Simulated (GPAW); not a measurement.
# ZnCl2: G0W0 with GPAW, start to end

Wanted: ground state, empty states, screening and self-energy for ZnCl2.

Calculated with GPAW 26.7.0; LDA and many-body steps on it, plane waves.

The database entry behind the starting cell has ideal inner coordinates that were not refined, so it need not match the best structure at ambient conditions.

## 1. Starting point

The cell holds 3 atoms: 1 Zn and 2 Cl. Its edges and angles: a = 3.700 Å, b = 3.700 Å, c = 13.700 Å, α = 90.0°, β = 90.0°, γ = 90.0°. It derives from ZnCl2. Vacuum lies along c.

Structure file:

```cif
data_structure
_symmetry_space_group_name_H-M 'P 1'
_symmetry_Int_Tables_number 1
_cell_length_a 3.7000
_cell_length_b 3.7000
_cell_length_c 13.7000
_cell_angle_alpha 90.000
_cell_angle_beta 90.000
_cell_angle_gamma 90.000
_cell_volume 187.55
loop_
_atom_site_label
_atom_site_type_symbol
_atom_site_fract_x
_atom_site_fract_y
_atom_site_fract_z
_atom_site_occupancy
Zn1 Zn 0.50000 0.50000 0.50000 1
Cl2 Cl 0.00000 0.50000 0.59735 1
Cl3 Cl 0.50000 0.00000 0.40265 1
```

## 2. Ground state

This step: GPAW 26.7.0; DFT, LDA, plane waves, PAW.

The ground-state density comes first.

Contents of run.py:

```python
import json
import numpy as np
from gpaw.mpi import world
from ase import Atoms
from gpaw import GPAW, PW, FermiDirac

atoms = Atoms(['Zn', 'Cl', 'Cl'],
    cell=[[3.7000000000, 0.0000000000, 0.0000000000],
      [0.0000000000, 3.7000000000, 0.0000000000],
      [0.0000000000, 0.0000000000, 13.7000000000]],
    scaled_positions=[[0.5000000000, 0.5000000000, 0.5000000000],
      [0.0000000000, 0.5000000000, 0.5973540146],
      [0.5000000000, 0.0000000000, 0.4026459854]],
    pbc=(True, True, False))
calc = GPAW(mode=PW(600),
    xc='LDA',
    kpts={'size': (10, 10, 1), 'gamma': True},
    occupations=FermiDirac(0.001),
    nbands=-7,
    convergence={'density': 1e-6, 'bands': -3},
    maxiter=100,
    txt='gs.txt')
atoms.calc = calc
res = {'energy': atoms.get_potential_energy(), 'forces': atoms.get_forces(), 'stress': atoms.get_stress()}
kpts = calc.get_ibz_k_points()
res['kpts'] = kpts
res['eigenvalues'] = [calc.get_eigenvalues(kpt=k) for k in range(len(kpts))]
res['n_electrons'] = calc.get_number_of_electrons()
calc.write('gs.gpw')

if world.rank == 0:
    with open('result.json', 'w') as f:
        json.dump(res, f, default=lambda x: x.tolist())
```

Launch:

```console
mpirun -n 4 gpaw python run.py
```

What it wrote:

```text
__  _  _
 | _ |_)|_||  |
 |__||  | ||/\| - 26.7.0

Input parameters:
  mode=PW(ecut=600.0),
  convergence={'density': 1e-06, 'bands': -3},
  kpts=MonkhorstPack(size=(10, 10, 1), gamma=True),
  maxiter=100,
  nbands=-7,
  occupations=Occupations(name='fermi-dirac', width=0.001, fixmagmom=False),
  xc=XC(name='LDA')
  [... matrices ...]
Diagonalizing LCAO Hamiltonian
Converting LCAO to pw mode
   .--------.
  /|        |
 * |        |
 | |        |
 | |        |
 | |        |
 | |        |
 | |        |
 |Cl        |
 | |   Zn   |
 | |        |
 | |        |
 | | Cl     |
 | |        |
 | |        |
 | |        |
 | |        |
 | .--------.
 |/        /
 *--------*

Atoms  # Å, Bohr magnetons
|   | symbol |        x |        y |        z |    initial magnetic moments |
| 0 |     Zn | 1.850000 | 1.850000 | 6.850000 | ( 0.0000,  0.0000,  0.0000) |
| 1 |     Cl | 0.000000 | 1.850000 | 8.183750 | ( 0.0000,  0.0000,  0.0000) |
| 2 |     Cl | 1.850000 | 0.000000 | 5.516250 | ( 0.0000,  0.0000,  0.0000) |

Unit cell  # Å
| periodic |        x |        y |         z |   lengths |    angles |
|      yes | 3.700000 | 0.000000 |  0.000000 |  3.700000 | 90.000000 |
|      yes | 0.000000 | 3.700000 |  0.000000 |  3.700000 | 90.000000 |
|       no | 0.000000 | 0.000000 | 13.700000 | 13.700000 | 90.000000 |

Number of symmetries: 8
Symmetry operations  # r_c * U_cc + t_c -> r_c
|   | kind |            matrix            |
| 0 |  E   |  1, 0, 0,  0, 1, 0,  0, 0, 1 |
| 1 |  σ   |  1, 0, 0,  0,-1, 0,  0, 0, 1 |
| 2 |  C2  |  0, 1, 0,  1, 0, 0,  0, 0,-1 |
| 3 |  S4  |  0, 1, 0, -1, 0, 0,  0, 0,-1 |
| 4 |  S4  |  0,-1, 0,  1, 0, 0,  0, 0,-1 |
| 5 |  C2  |  0,-1, 0, -1, 0, 0,  0, 0,-1 |
| 6 |  σ   | -1, 0, 0,  0, 1, 0,  0, 0, 1 |
| 7 |  C2  | -1, 0, 0,  0,-1, 0,  0, 0, 1 |

BZ-sampling:
  Number of BZ points: 100
  Number of IBZ points: 21

  Monkhorst-Pack size: [10, 10, 1]
  Monkhorst-Pack shift: [0.05, 0.05, 0.0]

K-points  # in reciprocal-cell coordinates
|     |                                coordinates |     weight |
|   0 | (  0.00000000,   0.00000000,   0.00000000) | 0.01000000 |
|   1 | (  0.10000000,   0.00000000,   0.00000000) | 0.04000000 |
|   2 | (  0.10000000,   0.10000000,   0.00000000) | 0.04000000 |
|   3 | (  0.20000000,   0.00000000,   0.00000000) | 0.04000000 |
|   4 | (  0.20000000,   0.10000000,   0.00000000) | 0.08000000 |
|   5 | (  0.20000000,   0.20000000,   0.00000000) | 0.04000000 |
|   6 | (  0.30000000,   0.00000000,   0.00000000) | 0.04000000 |
|   7 | (  0.30000000,   0.10000000,   0.00000000) | 0.08000000 |
|   8 | (  0.30000000,   0.20000000,   0.00000000) | 0.08000000 |
|   9 | (  0.30000000,   0.30000000,   0.00000000) | 0.04000000 |
| ... |                                            |            |
|  20 | (  0.50000000,   0.50000000,   0.00000000) | 0.01000000 |

Plane wave coefficients: 6311
Cutoff: 600.0 eV

Spin-components: 1 (collinear spins)
Bands:           20
Projectors:      16
Spin-degeneracy: 2
Datatype:        complex128

  Storage: CPU
  Wave functions: 42_248_640 bytes (10_562_160 per core)
  Projectors: 48_585_936 bytes (12_146_484 per core)
  [... matrices ...]
Parallelization:
  kpt:    4
  domain: 1
  band:   1

Density:
  Valence electrons: 26.0
  Components: 1
  Grid points: [21 21 80]
  Charge: 0.0  # |e|

Potential:
  Grid points: [21 21 80]

species:
  Zn:
    name:    Zinc
    Z:       30.0
    valence: 12
    core:    18
    charge:  0.0  # [|e|]
    compensation charges:
      type: gauss
      rc: 0.37  # [Å]
      lmax: 2
    cutoffs:
      filter: 2.14  # [Å]
      core: 2.28  # [Å]
    projectors
    | kind |    occ | energy [eV] | rcut [Å] |
    |   4s |  2.000 |      -6.218 |    1.286 |
    |   4p |  0.000 |      -1.230 |    1.270 |
    |   3d | 10.000 |     -10.426 |    1.180 |
    |    s |        |      20.994 |    1.286 |
    |    p |        |      25.981 |    1.270 |
    |    d |        |      16.786 |    1.180 |

    Using partial waves for Zn as LCAO basis

  Cl:
    name:    Chlorine
    Z:       17.0
    valence: 7
    core:    10
    charge:  0.0  # [|e|]
    compensation charges:
      type: gauss
      rc: 0.25  # [Å]
      lmax: 2
    cutoffs:
      filter: 1.40  # [Å]
      core: 1.49  # [Å]
    projectors
    | kind |    occ | energy [eV] | rcut [Å] |
    |   3s |  2.000 |     -20.688 |    0.794 |
    |   3p |  5.000 |      -8.701 |    0.794 |
    |    s |        |       6.523 |    0.794 |
    |    p |        |      18.511 |    0.794 |
    |    d |        |       0.000 |    0.794 |

    Using partial waves for Cl as LCAO basis

Reference energy: -73826.160970  # eV

eigensolver:
  PPCG
  Converge bands: -3
  niter=2

density mixing:
  MSR1-Mixer
  Pratt-step length: 0.05
  Maximum mixing coefficient: 0.75
  Old densities: 10
  SVD Regularization: 0.005
  Good broyden scale: 1.0
  Trust region scale: 1.0
  Backstep threshold: 4.0
  History deletion threshold: 6.0
  Fourier metric: weight=20.0, sigma=0.015

occupation numbers:
  Fermi-Dirac:
    width: 0.0010  # eV

poisson solver:
  ecut: 4800.0  # eV

xc functional:
  name: None

Initialization done in: 1.042 s

convergence criteria:
- Maximum integral of absolute [dens]ity change: 1e-06 electrons / valence electron
- Maximum [total energy] change in last 3 cyles: 0.0005 eV / valence electron
- Maximum integral of absolute [eigenst]ate change: 4e-08 eV^2 / valence electron
maximum number of iterations: 100

SCF iterations
|iter     |     time |      energy | eigst |  dens |
|iter:   1|  |  -10.135420 | +1.04 |       |
|iter:   2|  |  -10.054142 | -0.04 | -1.27 |
|iter:   3|  |   -9.699231 | -0.62 | -1.31 |
|iter:   4|  |   -9.683352 | -1.62 | -1.77 |
|iter:   5|  |   -9.682933 | -2.62 | -2.27 |
|iter:   6|  |   -9.682975c| -3.41 | -2.75 |
|iter:   7|  |   -9.682985c| -4.08 | -3.44 |
|iter:   8|  |   -9.682986c| -4.74 | -3.83 |
|iter:   9|  |   -9.682986c| -5.45 | -4.69 |
|iter:  10|  |   -9.682986c| -6.11 | -5.42 |
|iter:  11|  |   -9.682986c| -6.80 | -5.90 |
|iter:  12|  |   -9.682986c| -7.27 | -6.50c|
|iter:  13|  |   -9.682986c| -7.75c| -7.19c|

Converged in 13 steps
SCF loop duration: 14.400 s (1.108 s/step)
Energy contributions relative to reference atoms: (reference = -73826.160970)
  [... matrices ...]
Energy contributions:
  Kinetic:          11.849262
  Coulomb:         -10.827763
  Zero:              0.037597
  External:          0.000000
  Xc:              -10.742082
  Entropy:          -0.000000
  Spinorbit:         0.000000
  ----------------------------
  Free energy:      -9.682986
  Extrapolated:     -9.682986

dipole moment: (-13.860060, -13.860060, 0.000016)  # |e|*Ang

Fermi level: -2.475
Eigenvalues  # (at kpt = [0.000, 0.000, 0.000])
| band index |      eig [eV] | occ [0-2] |
|          0 |       -18.594 |     2.000 |
|        ... |               |           |
|          5 |        -9.853 |     2.000 |
|          6 |        -9.532 |     2.000 |
|          7 |        -7.590 |     2.000 |
|          8 |        -6.117 |     2.000 |
|          9 |        -6.117 |     2.000 |
|         10 |        -5.315 |     2.000 |
|         11 |        -4.823 |     2.000 |
|         12 |        -4.823 |     2.000 |
|         13 |        -0.703 |     0.000 |
[...]
|         18 |         5.210 |     0.000 |
|         19 |         5.210 |     0.000 |

Gap: 4.119 eV
Transition (v -> c):
  (s=0, k=1, n=12, [0.10, 0.00, 0.00]) -> (s=0, k=0, n=13, [0.00, 0.00, 0.00])
Direct/indirect transitions are different
Direct gap: 4.120 eV
Transition at: (s=0, k=0, n=12, [0.00, 0.00, 0.00])
vacuum-level: 3.121  # V

Forces  # eV/Ang
|       x |       y |        z |
| 0.00000 | 0.00000 |  0.00000 |  # Zn   0
| 0.00000 | 0.00000 | -0.34209 |  # Cl   1
| 0.00000 | 0.00000 |  0.34209 |  # Cl   2

Force computation time: 0.118  # s

Stress tensor  # eV/Ang^3
|        x |        y |        z |
| 0.008346 | 0.000000 | 0.000000 |
| 0.000000 | 0.008346 | 0.000000 |
| 0.000000 | 0.000000 | 0.005142 |

Stress computation time: 1.069  # s

# Writing to gs.gpw (mode='')
  [... matrices ...]
```

Elapsed: 19 s, on 4 MPI ranks of Arm Neoverse V1, shared host; peak memory 0.83 GiB.

This step gave:

* total energy: -9.683 eV
* gap: 4.119 eV
* k of the valence top: 0.1, 0, 0
* k of the conduction bottom: 0, 0, 0
* least direct gap: 4.120 eV

The gap is indirect, with the least direct gap 0.001 eV higher.

## 3. Bands along the symmetry lines

Levels along a band path, at the cheap level, show where the edges lie and whether the meshes to come will hold them.

Contents of run.py:

```python
import json
import numpy as np
from gpaw.mpi import world
from gpaw import GPAW

path = [[0.000000, 0.000000, 0.000000],
    [0.062500, 0.000000, 0.000000],
    [0.125000, 0.000000, 0.000000],
    [0.187500, 0.000000, 0.000000],
    [0.250000, 0.000000, 0.000000],
    [0.312500, 0.000000, 0.000000],
    [0.375000, 0.000000, 0.000000],
    [0.437500, 0.000000, 0.000000],
    [0.500000, 0.000000, 0.000000],
    [0.500000, 0.062500, 0.000000],
    [0.500000, 0.125000, 0.000000],
    [0.500000, 0.187500, 0.000000],
    [0.500000, 0.250000, 0.000000],
    [0.500000, 0.312500, 0.000000],
    [0.500000, 0.375000, 0.000000],
    [0.500000, 0.437500, 0.000000],
    [0.500000, 0.500000, 0.000000],
    [0.437500, 0.500000, 0.000000],
    [0.375000, 0.500000, 0.000000],
    [0.312500, 0.500000, 0.000000],
    [0.250000, 0.500000, 0.000000],
    [0.187500, 0.500000, 0.000000],
    [0.125000, 0.500000, 0.000000],
    [0.062500, 0.500000, 0.000000],
    [0.000000, 0.500000, 0.000000],
    [0.000000, 0.437500, 0.000000],
    [0.000000, 0.375000, 0.000000],
    [0.000000, 0.312500, 0.000000],
    [0.000000, 0.250000, 0.000000],
    [0.000000, 0.187500, 0.000000],
    [0.000000, 0.125000, 0.000000],
    [0.000000, 0.062500, 0.000000],
    [0.000000, 0.000000, 0.000000]]
calc = GPAW('gs.gpw').fixed_density(kpts=path,
    symmetry='off',
    nbands=23,
    convergence={'bands': 19},
    txt='bands.txt')
res = {}
kpts = calc.get_ibz_k_points()
res['kpts'] = kpts
res['eigenvalues'] = [calc.get_eigenvalues(kpt=k) for k in range(len(kpts))]
res['n_electrons'] = calc.get_number_of_electrons()

if world.rank == 0:
    with open('result.json', 'w') as f:
        json.dump(res, f, default=lambda x: x.tolist())
```

Launch:

```console
mpirun -n 4 gpaw python run.py
```

What it wrote:

```text
Diagonalizing LCAO Hamiltonian
Converting LCAO to pw mode
convergence criteria:
- Maximum integral of absolute [eigenst]ate change: 4e-08 eV^2 / valence electron
maximum number of iterations: 100

SCF iterations
|iter     |     time |      energy | eigst |  dens |
|iter:   1|  |             | +1.68 |       |
|iter:   2|  |             | +0.91 |       |
|iter:   3|  |             | +0.68 |       |
[...]
|iter:  20|  |             | -7.02 |       |
|iter:  21|  |             | -7.33 |       |
|iter:  22|  |             | -7.72c|       |
SCF steps: 22
  __  _  _
 | _ |_)|_||  |
 |__||  | ||/\| - 26.7.0

Input parameters:
  mode=PW(ecut=600.0),
  convergence={'bands': 19},
  gpts=array([21, 21, 80]),
  kpts=KPoints(kpts=array([[0.    , 0.    , 0.    ],
         [0.0625, 0.    , 0.    ],
         [0.125 , 0.    , 0.    ],
         [0.1875, 0.    , 0.    ],
         [0.25  , 0.    , 0.    ],
         [0.3125, 0.    , 0.    ],
         [0.375 , 0.    , 0.    ],
[...]
[0.5   , 0.0625, 0.    ],
[...]
[0.5   , 0.1875, 0.    ],
[...]
[0.5   , 0.3125, 0.    ],
[...]
[0.1875, 0.5   , 0.    ],
[...]
[0.0625, 0.5   , 0.    ],
[...]
[0.    , 0.25  , 0.    ],
         [0.    , 0.1875, 0.    ],
         [0.    , 0.125 , 0.    ],
         [0.    , 0.0625, 0.    ],
         [0.    , 0.    , 0.    ]])),
  maxiter=100,
  nbands=23,
  occupations=Occupations(name='fermi-dirac', width=0.001, fixmagmom=False),
  parallel={},
  symmetry=Symmetry(point_group=False, time_reversal=False),
  xc=XC(name='LDA')
  [... matrices ...]
timing:  # [seconds]
  Total: 0.030  # ━━━━━━━━━━━━━━━━━━━━━━━━━━━━━━━━━━━━━━━━━━━━━━━━━━━━━━━━━━━
```

The job ended after 37 s (4 MPI ranks; peak memory 0.97 GiB).

Numbers from this step:

```
gap                        : 4.119 eV
k of the valence top       : 0, 0.125, 0
k of the conduction bottom : 0, 0, 0
least direct gap           : 4.120 eV
```

The gap is 4.119 eV, as in the run before at this level.

The electronic bands at the labelled points (eV, zero at the top of the highest filled band):

| point | band 10 | band 11 | band 12 | band 13 | band 14 | band 15 | band 16 | band 17 |
| --- | --- | --- | --- | --- | --- | --- | --- | --- |
| Γ | -1.30 | -0.49 | 0.00 | 0.00 | 4.12 | 5.77 | 7.55 | 7.90 |
| halfway | -1.08 | -0.75 | -0.42 | 0.00 | 4.90 | 7.09 | 7.78 | 8.26 |
| X | -0.87 | -0.84 | -0.76 | -0.03 | 5.17 | 8.02 | 8.69 | 9.25 |
| halfway | -1.91 | -1.06 | -0.91 | -0.59 | 6.16 | 7.41 | 7.56 | 9.27 |
| S | -1.49 | -1.49 | -1.39 | -0.98 | 6.31 | 6.71 | 6.71 | 9.66 |
| halfway | -1.91 | -1.06 | -0.91 | -0.59 | 6.16 | 7.41 | 7.56 | 9.27 |
| Y | -0.87 | -0.84 | -0.76 | -0.03 | 5.17 | 8.02 | 8.69 | 9.25 |
| halfway | -1.08 | -0.75 | -0.42 | 0.00 | 4.90 | 7.09 | 7.78 | 8.26 |
| Γ | -1.30 | -0.49 | 0.00 | 0.00 | 4.12 | 5.77 | 7.55 | 7.90 |

## 4. Empty states on the mesh, 10×10×1 mesh, 314 bands

The sums over transitions need many empty states on a uniform mesh; this step solves for them.

Contents of run.py:

```python
import json
import numpy as np
from gpaw.mpi import world
from gpaw import GPAW

calc = GPAW('gs.gpw').fixed_density(kpts={'size': (10, 10, 1), 'gamma': True},
    nbands=366,
    convergence={'bands': 314},
    update_fermi_level=True,
    txt='nscf.txt')
calc.write('full.gpw', mode='all')
res = {}
kpts = calc.get_ibz_k_points()
res['kpts'] = kpts
res['eigenvalues'] = [calc.get_eigenvalues(kpt=k) for k in range(len(kpts))]
res['n_electrons'] = calc.get_number_of_electrons()

if world.rank == 0:
    with open('result.json', 'w') as f:
        json.dump(res, f, default=lambda x: x.tolist())
```

Launch:

```console
mpirun -n 4 gpaw python run.py
```

What it wrote:

```text
Diagonalizing LCAO Hamiltonian
Converting LCAO to pw mode
convergence criteria:
- Maximum integral of absolute [eigenst]ate change: 4e-08 eV^2 / valence electron
maximum number of iterations: 100

SCF iterations
|iter     |     time |      energy | eigst |  dens |
|iter:   1|  |             | +4.87 |       |
|iter:   2|  |             | +3.64 |       |
|iter:   3|  |             | +2.54 |       |
[...]
|iter:  16|  |             | -6.81 |       |
|iter:  17|  |             | -7.15 |       |
|iter:  18|  |             | -7.42c|       |
SCF steps: 18
  __  _  _
 | _ |_)|_||  |
 |__||  | ||/\| - 26.7.0

Input parameters:
  mode=PW(ecut=600.0),
  convergence={'bands': 314},
  gpts=array([21, 21, 80]),
  kpts=MonkhorstPack(size=(10, 10, 1), gamma=True),
  maxiter=100,
  nbands=366,
  occupations=Occupations(name='fermi-dirac', width=0.001, fixmagmom=False),
  parallel={},
  xc=XC(name='LDA')
# Writing to full.gpw (mode='all')
  [... matrices ...]

timing:  # [seconds]
  Total: 0.241  # ━━━━━━━━━━━━━━━━━━━━━━━━━━━━━━━━━━━━━━━━━━━━━━━━━━━━━━━━━━━
```

Wall time 12 min (4 MPI ranks); peak memory 2 GiB.

This step gave:

```
gap                                                           : 4.119 eV
k of the valence top                                          : 0.1, 0, 0
k of the conduction bottom                                    : 0, 0, 0
least direct gap                                              : 4.120 eV
k points computed                                             : 21
lowest point of the top converged band, above the valence top : 81.0124 eV
```

On this mesh the gap is 4.119 eV.

(Continued in part 2 of 2.)

[Paths, hosts, dates, memory and timing lines, banners, echoed tables and standing remarks are left out of the program output.]

[Logs are printed without paths, hosts, clocks, repeated set-up lines and the standing remarks that a program may print on its own settings, such as how far it seeks lower states.]

[Runs of the session that timed out or met a known fault of the program may be left out.]

[Hosts, paths, dates, database ids (printed as entryN), source tags and the programs' standing remarks are cut or masked in the printed files.]
